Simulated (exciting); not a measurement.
Two BSE runs for the Cd L₃ edge of CdCl2, space group R-3m. Run A: exciting, all-electron LAPW+lo, LDA, exchange and screened direct term (singlet BSE), 3×3×3 shifted k points, 27 conduction bands, |G+q| up to 3 bohr⁻¹ (2 in the exchange term), full RPA screening with nempty = 53, Lorentzian half width 1.25 eV. Run B has a fault in its input.

Energy from the Kohn–Sham onset, core level to the lowest empty state found on the meshes used; one zero for both, scaled to A's maximum:

```tsv
E (eV)	A	B
-10.5	0.02	0.00
-10.0	0.02	0.00
-9.5	0.02	0.00
-9.0	0.03	0.00
-8.5	0.03	0.01
-8.0	0.03	0.01
-7.5	0.03	0.01
-7.0	0.04	0.01
-6.5	0.04	0.01
-6.0	0.05	0.01
-5.5	0.05	0.01
-5.0	0.06	0.02
-4.5	0.07	0.02
-4.0	0.08	0.03
-3.5	0.10	0.04
-3.0	0.13	0.06
-2.5	0.17	0.09
-2.0	0.22	0.13
-1.5	0.26	0.16
-1.0	0.25	0.15
-0.5	0.23	0.12
0.0	0.22	0.09
0.5	0.22	0.07
1.0	0.23	0.05
1.5	0.26	0.04
2.0	0.31	0.03
2.5	0.40	0.02
3.0	0.52	0.02
3.5	0.69	0.01
4.0	0.86	0.01
4.5	0.98	0.01
5.0	1.00	0.01
5.5	0.96	0.01
6.0	0.91	0.01
6.5	0.85	0.00
7.0	0.80	0.00
7.5	0.78	0.00
8.0	0.78	0.00
8.5	0.79	0.00
9.0	0.81	0.00
9.5	0.83	0.00
10.0	0.85	0.00
10.5	0.89	0.00
11.0	0.90	0.00
11.5	0.91	0.00
12.0	0.93	0.00
12.5	0.94	0.00
13.0	0.96	0.00
13.5	0.98	0.00
14.0	0.99	0.00
14.5	0.99	0.00
15.0	0.98	0.00
15.5	0.96	0.00
16.0	0.94	0.00
16.5	0.92	0.00
17.0	0.89	0.00
17.5	0.88	0.00
18.0	0.87	0.00
18.5	0.86	0.00
19.0	0.85	0.00
19.5	0.82	0.00
```

The database entry behind the starting cell has ideal inner coordinates that were not refined, so it need not match the best structure at ambient conditions.

What most likely went wrong in run B?

Far too few conduction bands in the BSE (conduction bands from 27 to 1). The spectrum differs from run A by 99 % r.m.s. The highest maximum lies at -1.4 eV (0.16), against 4.8 eV (1.00). The first bright state moves from -1.54 to -1.46 eV. Transitions to the missing bands are absent and can't mix into the lines that are left. Other settings could leave a like mark; this is the change that was made.

Wall times in the study that this comes from, which may hold more runs than are used here (exciting, LDA, LAPW, CdCl2, 3 atoms), all on 2 MPI ranks of Intel Xeon at 2.50GHz (Skylake/Cascade Lake), shared host:

| run | k-mesh | empty bands | runs | wall time |
| --- | --- | --- | --- | --- |
| SCF | 4×4×4 | – | 2 | 87 to 99 s each |
| core-level BSE | 3×3×3 | 27 | 1 | 28 min |
| core-level BSE, from stored matrix elements (altered settings) | 3×3×3 | 1 | 1 | 2.4 min |

Each time is that of one step. Some steps read the files of earlier runs, which need not all be listed here.

[Banner, clock and machine lines of the logs are left out without a mark of their own.]

[Logs are printed without paths, hosts, clocks, repeated set-up lines and the standing remarks that a program may print on its own settings, such as how far it seeks lower states.]

[Hosts, paths, dates, database ids (printed as entryN), source tags and the programs' standing remarks are cut or masked in the printed files.]
